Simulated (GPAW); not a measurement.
# Core-hole calculation of the Mg K edge in MgSe (P6_3mc)

Aim: the dependence of the Mg K near-edge features of MgSe (P6_3mc) on volume.

Calculated with GPAW 26.7.0; X-ray absorption from dipole matrix elements to empty bands, plane-wave PAW LDA.

**1. Starting point**

Symmetry: P6_3mc, No. 186, hexagonal system. The conventional cell has a = 4.221 Å, b = 4.221 Å, c = 6.817 Å, α = 90.00°, β = 90.00°, γ = 120.00°. Se has 4 Mg at 2.57 to 2.58 Å nearest. Nearest to Mg lie 4 Se at 2.57 to 2.58 Å. Farther neighbours and most contacts between anions are not listed.

Structure file:

```
Se Mg
1.0
     4.22147    0.00000    0.00000
    -2.11073    3.65590    0.00000
     0.00000    0.00000    6.81672
Se Mg
2 2
Cartesian
  0.0000 2.4373 2.5678
  2.1107 1.2186 5.9761
  0.0000 2.4373 6.8052
  2.1107 1.2186 3.3969
```

**2. Ground state of the crystal**

A plain self-consistent run shows whether there is a gap, which decides the set-up of the core-hole run.

Input file scf.py:

```python
import numpy as np
from ase import Atoms
from ase.parallel import parprint, paropen
from gpaw import GPAW, PW, FermiDirac, Mixer, MixerDif, setup_paths
from gpaw.test import gen
setup_paths.insert(0, '.')
gen('Mg', name='nch1s', xcname='LDA', corehole=(1, 0, 0), write_xml=True)
from gpaw.mpi import world
world.barrier()

atoms = Atoms('Se2Mg2',
    cell=[[4.22146721, 0, 0],
     [-2.11073361, 3.65589785, 0],
     [0, 0, 6.81671783]],
    scaled_positions=[[0.33333333, 0.66666667, 0.37668776],
     [0.66666667, 0.33333333, 0.87668776],
     [0.33333333, 0.66666667, 0.99831224],
     [0.66666667, 0.33333333, 0.49831224]],
    pbc=True)
atoms.calc = calc = GPAW(legacy_gpaw=True, mode=PW(430), xc='LDA', setups={2: 'nch1s'},
    kpts={'size': (7, 7, 4), 'gamma': True}, occupations=FermiDirac(0.05),
    charge=0, mixer=Mixer(0.1, 5, 50), maxiter=150,
    convergence={'density': 0.0001}, txt='scf.txt')
energy = atoms.get_potential_energy() + calc.get_reference_energy()
ef = calc.get_fermi_level()
out = dict(energy=energy, fermi=ef, forces=atoms.get_forces().tolist())
parprint(f'all-electron energy {energy:.4f} eV, Fermi level {ef:.4f} eV')
ev = np.array([[calc.get_eigenvalues(k, s) for k in range(len(calc.get_ibz_k_points()))] for s in range(calc.get_number_of_spins())])
out['homo'], out['lumo'], out['counts'] = ev[ev < ef].max(), ev[ev > ef].min(), sorted(set((ev < ef).sum((0, 2)).tolist()))
out['filled'] = (ev[:, 0] < ef).sum(1).tolist()
import json
with paropen('out.json', 'w') as f:
    json.dump(out, f)
```

Launch:

```sh
OMP_NUM_THREADS=1 mpirun -n 2 gpaw python scf.py
```

Numbers of over 12 decimals in the logs are rounded to 6 here.

Log:

```text
Input parameters:
  convergence: {density: 0.0001}
  kpts: {gamma: True,
         size: (7, 7, 4)}
  maxiter: 150
  mixer: {backend: pulay,
          beta: 0.1,
          method: separate,
          nmaxold: 5,
          weight: 50}
  mode: {ecut: 430.0,
         name: pw}
  occupations: {fixmagmom: False,
                name: fermi-dirac,
                width: 0.05}
  setups: {2: nch1s}

Initialize ...

[... PAW data sets ...]

Reference energy: -142888.807314  # eV

Spin-paired calculation

[... convergence settings ...]
Symmetries present (total): 1
  [... symmetry matrices ...]

196 k-points: 7 x 7 x 4 Monkhorst-Pack grid + [0.000000,0.000000,1/8]
99 k-points in the irreducible part of the Brillouin zone
       k-points in crystal coordinates                weights
   0:     0.00000000    0.00000000    0.00000000          1/196
   1:     0.00000000    0.00000000    0.25000000          2/196
   2:     0.00000000    0.00000000    0.50000000          1/196
   3:     0.00000000    0.14285714   -0.25000000          2/196
   4:     0.00000000    0.14285714    0.00000000          2/196
   5:     0.00000000    0.14285714    0.25000000          2/196
   6:     0.00000000    0.14285714    0.50000000          2/196
   7:     0.00000000    0.28571429   -0.25000000          2/196
   8:     0.00000000    0.28571429    0.00000000          2/196
   9:     0.00000000    0.28571429    0.25000000          2/196
          ...
  98:     0.42857143    0.42857143    0.50000000          2/196

Wave functions: Plane wave expansion
  Cutoff energy: 430.000 eV
  Number of coefficients (min, max): 2112, 2144
  Pulay-stress correction: 0.000000 eV/Ang^3 (de/decut=0.000000)
  Using FFTW library
  Wavefunction extrapolation:
    Improved wavefunction reuse through dual PAW basis

Occupation numbers: Fermi-Dirac:
  width: 0.0500  # eV

Eigensolver
   Davidson(niter=2)

Densities:
  Coarse grid: 21*21*35 grid
  Fine grid: 42*42*70 grid
  Total Charge: 0.000000

Density mixing:
  Method: separate
  Backend: pulay
  Linear mixing parameter: 0.1
  old densities: 5
  Width of damping distribution: 1.1
  Damping of long wavelength oscillations: 50

[... Hamiltonian set-up ...]
Number of atoms: 4
Number of atomic orbitals: 24
Number of bands in calculation: 24
Number of valence electrons: 32
Bands to converge: occupied

... initialized

Initializing position-dependent things.

Density initialized from atomic densities
Creating initial wave functions:
  24 bands from LCAO basis set

        Mg
            Se

            Mg
        Se

Atomic positions and initial magnetic moments

Positions:
   0 Se    -0.000000    2.437265    2.567774    ( 0.0000,  0.0000,  0.0000)
   1 Se     2.110734    1.218633    5.976133    ( 0.0000,  0.0000,  0.0000)
   2 Mg    -0.000000    2.437265    6.805213    ( 0.0000,  0.0000,  0.0000)
   3 Mg     2.110734    1.218633    3.396854    ( 0.0000,  0.0000,  0.0000)

Unit cell:
           periodic     x           y           z      points  spacing
  1. axis:    yes    4.221467    0.000000    0.000000    21     0.1741
  2. axis:    yes   -2.110734    3.655898    0.000000    21     0.1741
  3. axis:    yes    0.000000    0.000000    6.816718    35     0.1948

  Lengths:   4.221467   4.221467   6.816718
  Angles:   90.000000  90.000000 120.000000

Effective grid spacing dv^(1/3) = 0.1896

iter:   1   -17.604911
iter:   2   -17.386014   -1.10  -1.11
iter:   3   -16.995209   -1.23  -1.19
iter:   4   -16.993447   -2.14  -1.58
iter:   5   -16.989799c  -2.83  -1.76
iter:   6   -16.988948c  -3.43  -2.63
iter:   7   -16.989064c  -4.40  -3.07
iter:   8   -16.988808c  -4.81  -2.92
iter:   9   -16.988807c  -5.65  -3.79
iter:  10   -16.988811c  -6.03  -3.74
iter:  11   -16.988808c  -6.49  -3.88
iter:  12   -16.988808c  -6.93  -4.42c
iter:  13   -16.988808c  -7.30  -4.42c
iter:  14   -16.988808c  -7.54c -4.36c

Converged after 14 iterations.

Dipole moment: (0.000001, -0.000000, 4.129045) |e|*Ang

Energy contributions relative to reference atoms: (reference = -142888.807314)

Kinetic:        +18.927320
Potential:      -17.139485
External:        +0.000000
XC:             -18.541586
Entropy (-ST):   -0.000000
Local:           -0.235057
SIC:             +0.000000
--------------------------
Free energy:    -16.988808
Extrapolated:   -16.988808

Showing only first 2 kpts
 Kpt  Band  Eigenvalues  Occupancy
  0    14      1.74998    2.00000
  0    15      1.80960    2.00000
  0    16      4.21496    0.00000
  0    17      5.54118    0.00000

  1    14      1.68056    2.00000
  1    15      1.68056    2.00000
  1    16      5.01582    0.00000
  1    17      5.67497    0.00000

Fermi level: 2.78835

Gap: 2.405 eV
Transition (v -> c):
  (s=0, k=0, n=15, [0.00, 0.00, 0.00]) -> (s=0, k=0, n=16, [0.00, 0.00, 0.00])
No difference between direct/indirect transitions

Forces in eV/Ang:
  0 Se    0.00000   -0.00000    0.00909
  1 Se   -0.00000    0.00000    0.00874
  2 Mg   -0.00000    0.00000   -0.00771
  3 Mg    0.00000   -0.00000   -0.00760
Scalar-relativistic atomic LDA calculation for Mg (Magnesium, Z=12)
Core hole in 1s state (1s occupation: 2.0)
450 radial gridpoints.
|------------------------------------------------|
|------------------------------------------------|
[... the atom generator's iteration count ...]

Energy contributions:
-------------------------
Kinetic:     +199.421891
XC:           -15.478236
Potential:   -383.390681
-------------------------
Total:       -199.447026

state      eigenvalue         ekin         rmax
-----------------------------------------------
1s^2.0 :   -46.058148    66.987568        0.085
2s^2.0 :    -2.913890     8.631240        0.548
2p^6.0 :    -1.717103     7.802539        0.477
3s^2.0 :    -0.175717     0.684522        2.514
3p^0.0 :    -0.050476     0.349037        3.500
-----------------------------------------------
(units: Bohr and Hartree)

Generating PAW setup
Kinetic energy of the core from tauc = 134.219440
Cutoffs:
rc(s)=2.060
rc(p)=2.050
rc(d)=1.960
rc(vbar)=2.000
rc(comp)=1.950
rc(nct)=2.060

Kinetic energy of the core states: 133.975135
Charge: 0.0
Core electrons: 2.0
Valence electrons: 10.0
Pseudo-core charge: 0.000000
Shape function alpha=2.630
Pseudo-electron charge 2.915379
state    eigenvalue         norm
--------------------------------
2s(2) :    -2.913890     0.147237
3s(2) :    -0.175717     1.006311
2p(6) :    -1.717103     0.101380
3p(0) :    -0.050476     0.993759
*d    :     0.000000
--------------------------------

Diagonalizing with gridspacing h=0.050

state   all-electron     PAW
-------------------------------
2s:      -2.913890    -2.914469
2p:      -1.717103    -1.717995
*d:                    0.032132
*f:                    0.068122
-------------------------------
all-electron energy -142905.7961 eV, Fermi level 2.7884 eV
```

Wall time 56 s (2 MPI ranks of Arm Neoverse V1, shared host); peak memory 0.24 GiB.

The mesh shows a gap of 2.41 eV, so the hole is first treated in a charged cell, without the excited electron.

**3. Reference energy of the supercell**

The photon energy needs a difference of total energies, so the cell and mesh of the coming hole run are first run without a hole.

scf.py: that of step 2 with these lines changed.

```diff
@@ -10,13 +10,21 @@
 
-atoms = Atoms('Se2Mg2',
-    cell=[[4.22146721, 0, 0],
-     [-2.11073361, 3.65589785, 0],
-     [0, 0, 6.81671783]],
-    scaled_positions=[[0.33333333, 0.66666667, 0.37668776],
-     [0.66666667, 0.33333333, 0.87668776],
-     [0.33333333, 0.66666667, 0.99831224],
-     [0.66666667, 0.33333333, 0.49831224]],
+atoms = Atoms('Se6Mg6',
+    cell=[[6.33220082, 3.65589785, 0],
+     [6.33220082, -3.65589785, 0],
+     [-4.22146721, 0, -6.81671783]],
+    scaled_positions=[[0.20777075, 0.54110408, 0.62331224],
+     [0.54110408, 0.87443741, 0.62331224],
+     [0.87443741, 0.20777075, 0.62331224],
+     [0.04110408, 0.70777075, 0.12331224],
+     [0.37443741, 0.04110408, 0.12331224],
+     [0.70777075, 0.37443741, 0.12331224],
+     [0.00056259, 0.33389592, 0.00168776],
+     [0.33389592, 0.66722925, 0.00168776],
+     [0.66722925, 0.00056259, 0.00168776],
+     [0.16722925, 0.83389592, 0.50168776],
+     [0.50056259, 0.16722925, 0.50168776],
+     [0.83389592, 0.50056259, 0.50168776]],
     pbc=True)
-atoms.calc = calc = GPAW(legacy_gpaw=True, mode=PW(430), xc='LDA', setups={2: 'nch1s'},
-    kpts={'size': (7, 7, 4), 'gamma': True}, occupations=FermiDirac(0.05),
+atoms.calc = calc = GPAW(legacy_gpaw=True, mode=PW(430), xc='LDA', setups={6: 'nch1s'},
+    kpts={'size': (2, 2, 2), 'gamma': True}, occupations=FermiDirac(0.02),
     charge=0, mixer=Mixer(0.1, 5, 50), maxiter=150,
```

Log:

```text
Input parameters:
  convergence: {density: 0.0001}
  kpts: {gamma: True,
         size: (2, 2, 2)}
  maxiter: 150
  mixer: {backend: pulay,
          beta: 0.1,
          method: separate,
          nmaxold: 5,
          weight: 50}
  mode: {ecut: 430.0,
         name: pw}
  occupations: {fixmagmom: False,
                name: fermi-dirac,
                width: 0.02}
  setups: {6: nch1s}

Initialize ...

[...]
2s(2) :    -2.913890     0.147237
3s(2) :    -0.175717     1.006311
2p(6) :    -1.717103     0.101380
3p(0) :    -0.050476     0.993759
*d    :     0.000000
--------------------------------

Diagonalizing with gridspacing h=0.050

state   all-electron     PAW
-------------------------------
2s:      -2.913890    -2.914469
2p:      -1.717103    -1.717995
*d:                    0.032132
*f:                    0.068122
-------------------------------
all-electron energy -428717.3263 eV, Fermi level 2.4885 eV
[key lines of the parts left out:]
Converged after 17 iterations.
Dipole moment: (-7.569434, 0.000055, 12.379062) |e|*Ang
Free energy:    -50.904334
Fermi level: 2.48848
```

The job ended after 56 s (2 MPI ranks; peak memory 0.31 GiB; 1.9 min of CPU time).

Reference energy: -428717.326 eV with the cores included.

(Continued in part 2 of 3.)

[Banner, clock and machine lines of the logs are left out without a mark of their own.]

[Logs are printed without paths, hosts, clocks, repeated set-up lines and the standing remarks that a program may print on its own settings, such as how far it seeks lower states.]

[Hosts, paths, dates, database ids (printed as entryN), source tags and the programs' standing remarks are cut or masked in the printed files.]

[Lists of maxima count a maximum above −3 eV only where it reaches 4 % of the highest in the window and stands out from its surroundings by 2 % of it (1.5 % where it reaches 55 %); shoulders and weaker maxima are passed over, and of the rest the first, up to two pre-edge ones and the few strongest are named.]
